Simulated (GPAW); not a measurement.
# CsPbF3 (Pm-3m): G0W0 on several meshes in GPAW

Wanted: mesh dependence and cost of G0W0 for CsPbF3 (Pm-3m).

Program: GPAW 26.7.0. Level of theory: LDA and many-body steps on it, plane waves. Results are calculated unless marked as measured.

## 1. The starting structure

It takes space group Pm-3m (No. 221, cubic). The conventional cell has a = 4.775 Å, b = 4.775 Å, c = 4.775 Å, α = 90.00°, β = 90.00°, γ = 90.00°. Nearest to Cs lie 12 F at 3.38 Å. Nearest to Pb lie 6 F at 2.39 Å. Nearest to F lie 2 Pb at 2.39 Å and 4 Cs at 3.38 Å. Farther neighbours and most contacts between anions are not listed.

Coordinates:

```
Cs Pb F
1.0
     4.77480    0.00000    0.00000
     0.00000    4.77480    0.00000
     0.00000    0.00000    4.77480
Cs Pb F
1 1 3
Direct
  0.50000 0.50000 0.50000
  0.00000 0.00000 0.00000
  0.50000 0.00000 0.00000
  0.00000 0.50000 0.00000
  0.00000 0.00000 0.50000
```

The cell and positions come from the Crystallography Open Database and are kept as given unless a step says otherwise. Spin-orbit coupling is left out unless a step names it.

## 2. Empty states on the mesh, 2×2×2 mesh, 376 bands

This step: GPAW 26.7.0; DFT, LDA, plane waves, PAW.

The sums over transitions need many empty states on a uniform mesh; this step solves for them.

Contents of run.py:

```python
import json
import numpy as np
from gpaw.mpi import world
from gpaw import GPAW

calc = GPAW('gs.gpw').fixed_density(kpts={'size': (2, 2, 2), 'gamma': True},
    parallel={'domain': 1, 'band': 1},
    txt='nscf.txt')
calc.diagonalize_full_hamiltonian(nbands=376)
calc.write('full.gpw', mode='all')
res = {}
kpts = calc.get_ibz_k_points()
res['kpts'] = kpts
res['eigenvalues'] = [calc.get_eigenvalues(kpt=k) for k in range(len(kpts))]
res['n_electrons'] = calc.get_number_of_electrons()

if world.rank == 0:
    with open('result.json', 'w') as f:
        json.dump(res, f, default=lambda x: x.tolist())
```

Launch:

```bash
mpirun -n 4 gpaw python run.py
```

Numbers of over 12 decimals in the logs are rounded to 6 here.

What it wrote:

```text
Diagonalizing LCAO Hamiltonian
Converting LCAO to pw mode
convergence criteria:
- Maximum integral of absolute [eigenst]ate change: 4e-08 eV^2 / valence electron
maximum number of iterations: 100

SCF iterations
|iter     |     time |      energy | eigst |  dens |
|iter:   1|  |             | +1.19 |       |
|iter:   2|  |             | +0.71 |       |
|iter:   3|  |             | -0.47 |       |
[...]
|iter:  17|  |             | -7.17 |       |
|iter:  18|  |             | -7.26 |       |
|iter:  19|  |             | -7.46c|       |
SCF steps: 19
  __  _  _
 | _ |_)|_||  |
 |__||  | ||/\| - 26.7.0

Input parameters:
  mode=PW(ecut=600.0),
  convergence={'density': 1e-06, 'bands': -3},
  gpts=array([27, 27, 27]),
  kpts=MonkhorstPack(size=(2, 2, 2), gamma=True),
  maxiter=100,
  nbands=30,
  occupations=Occupations(name='fermi-dirac', width=0.001, fixmagmom=False),
  parallel={'domain': 1, 'band': 1},
  xc=XC(name='LDA')
Matrix size: 3695x3695
# Writing to full.gpw (mode='all')
  [... matrices ...]

timing:  # [seconds]
  Total: 48.670  # ━━━━━━━━━━━━━━━━━━━━━━━━━━━━━━━━━━━━━━━━━━━━━━━━━━━━━━━━━━
```

The job ended after 55 s (4 MPI ranks of Arm Neoverse V1, shared host; peak memory 4.1 GiB; 3.7 min of CPU time).

This step gave:

* gap: 2.393 eV
* k of the valence top: 0.5, 0.5, 0.5
* k of the conduction bottom: 0.5, 0.5, 0.5
* least direct gap: 2.393 eV
* k points computed: 4
* lowest point of the top converged band, above the valence top: 117.6330 eV

On this mesh the gap is 2.393 eV.

## 3. 2×2×2

Now the one-shot GW correction: screening in the RPA, then the self-energy of the levels asked for.

This step: G0W0 on LDA, plane waves, PAW.

Contents of run.py:

```python
import json
import numpy as np
from gpaw.mpi import world
from gpaw.response.g0w0 import G0W0

gw = G0W0('full.gpw',
    filename='gw',
    kpts=[0, 3],
    bands=(20, 24),
    ecut=39,
    nbands=60,
    integrate_gamma='WS',
    ppa=True)
gw.calculate()
res = {mode: {k: v for k, v in r.items() if k != 'sigma_eskwn'}
       for mode, r in gw.all_results.items()}

if world.rank == 0:
    with open('result.json', 'w') as f:
        json.dump(res, f, default=lambda x: x.tolist())
```

Launch:

```bash
mpirun -n 4 gpaw python run.py
```

What it wrote:

```text
Using integrator: PointIntegrator
FrequencyGridDescriptor(from 0.000+0.000j to 0.000+27.211j eV, 2 points)
Nonperiodic BCs:  [False False False]
Using integrator: PointIntegrator
FrequencyGridDescriptor(from 0.000+0.000j to 0.000+27.211j eV, 2 points)
Nonperiodic BCs:  [False False False]
  ___  _ _ _
 |   || | | |
 | | || | | |
 |__ ||_____|
 |___|

BZ k-points: Symmetries present (total): 48

  [... matrices ...]
8 k-points: 2 x 2 x 2 Monkhorst-Pack grid + [1/4,1/4,1/4]
4 k-points in the irreducible part of the Brillouin zone
       k-points in crystal coordinates                weights
   0:     0.00000000    0.00000000    0.00000000          1/8
   1:     0.50000000    0.00000000    0.00000000          3/8
   2:     0.50000000    0.50000000    0.00000000          3/8
   3:     0.50000000    0.50000000    0.50000000          1/8

Distributing spins, k-points and bands (1 x 2 x 4) over 4 processes
Number of blocks: 1

Quasi particle states:
k-points (IBZ indices): [0, 3]
Band range: (20, 24)
  [... matrices ...]
Computational parameters:
Plane wave cut-off: 39 eV
Number of bands: 60
Coulomb cutoff: None
Broadening: 0.1 eV

fxc modes: GW
Kernel: RPA
Using Godby-Needs plasmon-pole approximation:
  Fitting energy: i*E0, E0 = 1.000 Hartree
Summing all q:

Calculating screened Coulomb potential
No Coulomb truncation
FrequencyGridDescriptor(from 0.000+0.000j to 0.000+27.211j eV, 2 points)
Removing empty qpoint cache files...

Calculating chi0 body with:
    Ground state adapter containing:
    Number of spins: 1
    Number of kpoints: 8
    Number of irreducible kpoints: 4
    Number of completely occupied states: 22
    Number of partially occupied states: 22
    Occupied states memory: 6.607452 M / cpu

    Linear response parametrization:
    q_c: [0.0, 0.0, 0.0]
    Number of frequency points: 2
    Planewave cutoff: 39.0
    Number of bands: 60
    Number of planewaves: 57
    Broadening (eta): 1e-06
    comm.size: 4
    kncomm.size: 4
    blockcomm.size: 1

    Memory estimate of potentially large arrays:
        chi0_wGG: 0.099152 M / cpu
Integrating chi0 body.

Symmetries of q_c:
    Direct symmetries (Uq -> q): 48
    Indirect symmetries (TUq -> q): 0
In total 48 allowed symmetries.

  [... matrices ...]
4 groups of equivalent kpoints. 50.0% reduction.

Integral kind: response function
Integrating chi0 head and wings.

Symmetries of q_c:
    Direct symmetries (Uq -> q): 48
    Indirect symmetries (TUq -> q): 0
In total 48 allowed symmetries.

  [... matrices ...]
4 groups of equivalent kpoints. 50.0% reduction.

Integral kind: response function wings

Calculating chi0 body with:
    Ground state adapter containing:
    Number of spins: 1
    Number of kpoints: 8
    Number of irreducible kpoints: 4
    Number of completely occupied states: 22
    Number of partially occupied states: 22
    Occupied states memory: 6.607452 M / cpu

    Linear response parametrization:
[... the further q-points ...]

Results:
f:      Occupation numbers
eps:     KS-eigenvalues [eV]
vxc:     KS vxc [eV]
exx:     Exact exchange [eV]
sigma:   Self-energies [eV]
dsigma:  Self-energy derivatives
Z:       Renormalization factors
qp:      QP-energies [eV]

k-point 0 (0): (0.000, 0.000, 0.000)                GW
band       f     eps     vxc     exx   sigma  dsigma       Z      qp
                                                                   GW
  20   1.000   0.255 -22.963 -30.298   5.363  -0.305   0.766  -1.255
  21   1.000   0.255 -22.963 -30.298   5.365  -0.305   0.766  -1.255
  22   0.000   8.176  -9.773  -4.852  -3.137  -0.164   0.859   9.707
  23   0.000   8.387  -8.750  -4.052  -2.974  -0.163   0.860   9.869

k-point 1 (3): (0.500, 0.500, 0.500)                GW
band       f     eps     vxc     exx   sigma  dsigma       Z      qp
                                                                   GW
  20   1.000   0.419 -23.268 -30.767   5.440  -0.306   0.765  -1.156
  21   1.000   4.044 -24.256 -27.890   3.137  -0.236   0.809   3.642
  22   0.000   6.437 -11.834  -7.075  -2.760  -0.176   0.850   8.136
  23   0.000   6.437 -11.834  -7.075  -2.761  -0.176   0.850   8.135
```

The job ended after 8.3 s (4 MPI ranks; peak memory 1.4 GiB; 33 s of CPU time).

This step gave:

```
G0W0 gap on the points computed              : 4.494 eV
least direct G0W0 gap on the computed points : 4.494 eV
Z at the valence top                         : 0.8089
Z at the conduction bottom                   : 0.8504
starting gap on the mesh                     : 2.393 eV
k of the valence top                         : 0.5, 0.5, 0.5
k of the conduction bottom                   : 0.5, 0.5, 0.5
```

The gap on the mesh goes from 2.39 eV to 4.49 eV, a correction of +2.10 eV.

## 4. Empty states on the mesh, 4×4×4 mesh, 70 bands

This step: DFT, LDA, plane waves, PAW.

Contents of run.py:

```python
import json
import numpy as np
from gpaw.mpi import world
from gpaw import GPAW

calc = GPAW('gs.gpw').fixed_density(kpts={'size': (4, 4, 4), 'gamma': True},
    nbands=81,
    convergence={'bands': 70},
    txt='nscf.txt')
calc.write('full.gpw', mode='all')
res = {}
kpts = calc.get_ibz_k_points()
res['kpts'] = kpts
res['eigenvalues'] = [calc.get_eigenvalues(kpt=k) for k in range(len(kpts))]
res['n_electrons'] = calc.get_number_of_electrons()

if world.rank == 0:
    with open('result.json', 'w') as f:
        json.dump(res, f, default=lambda x: x.tolist())
```

Launch:

```bash
mpirun -n 4 gpaw python run.py
```

What it wrote:

```text
Diagonalizing LCAO Hamiltonian
Converting LCAO to pw mode
convergence criteria:
- Maximum integral of absolute [eigenst]ate change: 4e-08 eV^2 / valence electron
maximum number of iterations: 100

SCF iterations
|iter     |     time |      energy | eigst |  dens |
|iter:   1|  |             | +3.62 |       |
|iter:   2|  |             | +2.37 |       |
|iter:   3|  |             | +1.41 |       |
[...]
|iter:  14|  |             | -6.70 |       |
|iter:  15|  |             | -7.10 |       |
|iter:  16|  |             | -7.57c|       |
SCF steps: 16
  __  _  _
 | _ |_)|_||  |
 |__||  | ||/\| - 26.7.0

Input parameters:
  mode=PW(ecut=600.0),
  convergence={'bands': 70},
  gpts=array([27, 27, 27]),
  kpts=MonkhorstPack(size=(4, 4, 4), gamma=True),
  maxiter=100,
  nbands=81,
  occupations=Occupations(name='fermi-dirac', width=0.001, fixmagmom=False),
  parallel={},
  xc=XC(name='LDA')
# Writing to full.gpw (mode='all')
  [... matrices ...]

timing:  # [seconds]
  Total: 0.069  # ━━━━━━━━━━━━━━━━━━━━━━━━━━━━━━━━━━━━━━━━━━━━━━━━━━━━━━━━━━━
```

Run time: 27 s. Hardware: 4 MPI ranks; peak memory 0.79 GiB; 1.8 min of CPU time.

This step gave:

```yaml
gap: 2.393 eV
k_of_the_valence_top: 0.5, 0.5, 0.5
k_of_the_conduction_bottom: 0.5, 0.5, 0.5
least_direct_gap: 2.393 eV
k_points_computed: 10
lowest_point_of_the_top_converged_band_above_the_valence_top: 29.04 eV
```

On this mesh the gap is 2.393 eV.

## 5. 4×4×4

This step: G0W0 on LDA, plane waves, PAW.

Contents of run.py:

```python
import json
import numpy as np
from gpaw.mpi import world
from gpaw.response.g0w0 import G0W0

gw = G0W0('full.gpw',
    filename='gw',
    kpts=[0, 9],
    bands=(20, 24),
    ecut=39,
    nbands=60,
    integrate_gamma='WS',
    ppa=True)
gw.calculate()
res = {mode: {k: v for k, v in r.items() if k != 'sigma_eskwn'}
       for mode, r in gw.all_results.items()}

if world.rank == 0:
    with open('result.json', 'w') as f:
        json.dump(res, f, default=lambda x: x.tolist())
```

Launch:

```bash
mpirun -n 4 gpaw python run.py
```

What it wrote:

```text
Using integrator: PointIntegrator
FrequencyGridDescriptor(from 0.000+0.000j to 0.000+27.211j eV, 2 points)
Nonperiodic BCs:  [False False False]
Using integrator: PointIntegrator
FrequencyGridDescriptor(from 0.000+0.000j to 0.000+27.211j eV, 2 points)
Nonperiodic BCs:  [False False False]
  ___  _ _ _
 |   || | | |
 | | || | | |
 |__ ||_____|
 |___|

BZ k-points: Symmetries present (total): 48

  [... matrices ...]
64 k-points: 4 x 4 x 4 Monkhorst-Pack grid + [1/8,1/8,1/8]
10 k-points in the irreducible part of the Brillouin zone
       k-points in crystal coordinates                weights
   0:     0.00000000    0.00000000    0.00000000          1/64
   1:     0.25000000    0.00000000    0.00000000          6/64
   2:     0.25000000    0.25000000    0.00000000         12/64
[...]
8:     0.50000000    0.50000000    0.25000000          6/64
   9:     0.50000000    0.50000000    0.50000000          1/64

Distributing spins, k-points and bands (1 x 2 x 4) over 4 processes
Number of blocks: 1

Quasi particle states:
k-points (IBZ indices): [0, 9]
Band range: (20, 24)
  [... matrices ...]
Computational parameters:
Plane wave cut-off: 39 eV
Number of bands: 60
Coulomb cutoff: None
Broadening: 0.1 eV

fxc modes: GW
Kernel: RPA
Using Godby-Needs plasmon-pole approximation:
  Fitting energy: i*E0, E0 = 1.000 Hartree
Summing all q:

Calculating screened Coulomb potential
No Coulomb truncation
FrequencyGridDescriptor(from 0.000+0.000j to 0.000+27.211j eV, 2 points)
Removing empty qpoint cache files...

Calculating chi0 body with:
    Ground state adapter containing:
    Number of spins: 1
    Number of kpoints: 64
    Number of irreducible kpoints: 10
    Number of completely occupied states: 22
    Number of partially occupied states: 22
[...]
q_c: [0.0, 0.0, 0.0]
    Number of frequency points: 2
    Planewave cutoff: 39.0
    Number of bands: 60
    Number of planewaves: 57
    Broadening (eta): 1e-06
    comm.size: 4
    kncomm.size: 4
    blockcomm.size: 1

    Memory estimate of potentially large arrays:
        chi0_wGG: 0.099152 M / cpu
Integrating chi0 body.

Symmetries of q_c:
    Direct symmetries (Uq -> q): 48
    Indirect symmetries (TUq -> q): 0
In total 48 allowed symmetries.

  [... matrices ...]
10 groups of equivalent kpoints. 84.375% reduction.

Integral kind: response function
Integrating chi0 head and wings.

Symmetries of q_c:
    Direct symmetries (Uq -> q): 48
    Indirect symmetries (TUq -> q): 0
In total 48 allowed symmetries.

  [... matrices ...]
10 groups of equivalent kpoints. 84.375% reduction.

Integral kind: response function wings

Calculating chi0 body with:
    Ground state adapter containing:
    Number of spins: 1
    Number of kpoints: 64
    Number of irreducible kpoints: 10
    Number of completely occupied states: 22
    Number of partially occupied states: 22
    Occupied states memory: 6.607452 M / cpu

[... the further q-points ...]

Results:
f:      Occupation numbers
eps:     KS-eigenvalues [eV]
vxc:     KS vxc [eV]
exx:     Exact exchange [eV]
sigma:   Self-energies [eV]
dsigma:  Self-energy derivatives
Z:       Renormalization factors
qp:      QP-energies [eV]

k-point 0 (0): (0.000, 0.000, 0.000)                GW
band       f     eps     vxc     exx   sigma  dsigma       Z      qp
                                                                   GW
  20   1.000   0.255 -22.963 -30.276   5.328  -0.301   0.769  -1.271
  21   1.000   0.255 -22.963 -30.276   5.328  -0.301   0.769  -1.271
  22   0.000   8.176  -9.773  -4.867  -2.929  -0.148   0.871   9.898
[...]
k-point 1 (9): (0.500, 0.500, 0.500)                GW
band       f     eps     vxc     exx   sigma  dsigma       Z      qp
                                                                   GW
[...]
22   0.000   6.437 -11.834  -7.294  -2.492  -0.163   0.860   8.198
  23   0.000   6.437 -11.834  -7.294  -2.492  -0.163   0.860   8.198
```

Run time: 36 s. Hardware: 4 MPI ranks; peak memory 1.8 GiB.

This step gave:

| Property | Result |
| --- | --- |
| G0W0 gap on the points computed | 4.336 eV |
| least direct G0W0 gap on the computed points | 4.336 eV |
| Z at the valence top | 0.8150 |
| Z at the conduction bottom | 0.8597 |
| starting gap on the mesh | 2.393 eV |
| k of the valence top | 0.5, 0.5, 0.5 |
| k of the conduction bottom | 0.5, 0.5, 0.5 |

Against G0W0 in GPAW (2×2×2 mesh, 60 bands, screening to 39 eV, Godby-Needs plasmon pole), the gap moves by −0.157 eV.

## 6. Side by side

Times are wall times on 4 MPI ranks of Arm Neoverse V1, shared host, good to a factor of about two.

| run | mesh | bands | screening cutoff (eV) | DFT gap (eV) | gap on the mesh (eV) | direct (eV) | time |
| --- | --- | --- | --- | --- | --- | --- | --- |
| 2×2×2 | 2×2×2 | 60 | 39 | 2.393 | 4.494 | 4.494 | 8.3 s |
| 4×4×4 | 4×4×4 | 60 | 39 | 2.393 | 4.336 | 4.336 | 36 s |

## 7. Results

- 2×2×2: 4.494 eV
- 4×4×4: 4.336 eV
- known limits: not at the basis limit; no spin-orbit coupling; coarse k mesh

What this shows: 4×4×4: −0.157 eV against 2×2×2. Bands and cutoff are finite, so the gap is not at the basis limit. The miss can reach some tenths of an eV and take either sign; the mesh is an error of its own. These stock PAW sets were not made for GW. In the G0W0 runs levels were corrected at 2 k points alone, so a gap called «on the mesh» is the least over those, and an edge elsewhere would be missed. The 2×2×2 mesh is coarse for this cell, which bears on the long-range parts of exchange and screening. Mesh or cutoff lie under what a gap needs, so these runs test behaviour and cost; their gaps are not to be quoted. Where an edge is built on 6p states of lead, bismuth or thallium, scalar-relativistic gaps usually stand too wide, by a few tenths to over one eV. This is the ideal cubic cell; many perovskites, halides above all, are cubic only on average, and local tilts or off-centring can widen the gap. The many-body steps are scalar-relativistic: spin-orbit coupling is not in them.

[Paths, hosts, dates, memory and timing lines, banners, echoed tables and standing remarks are left out of the program output.]

[Logs are printed without paths, hosts, clocks, repeated set-up lines and the standing remarks that a program may print on its own settings, such as how far it seeks lower states.]

[Runs of the session that timed out or met a known fault of the program may be left out.]

[Hosts, paths, dates, database ids (printed as entryN), source tags and the programs' standing remarks are cut or masked in the printed files.]
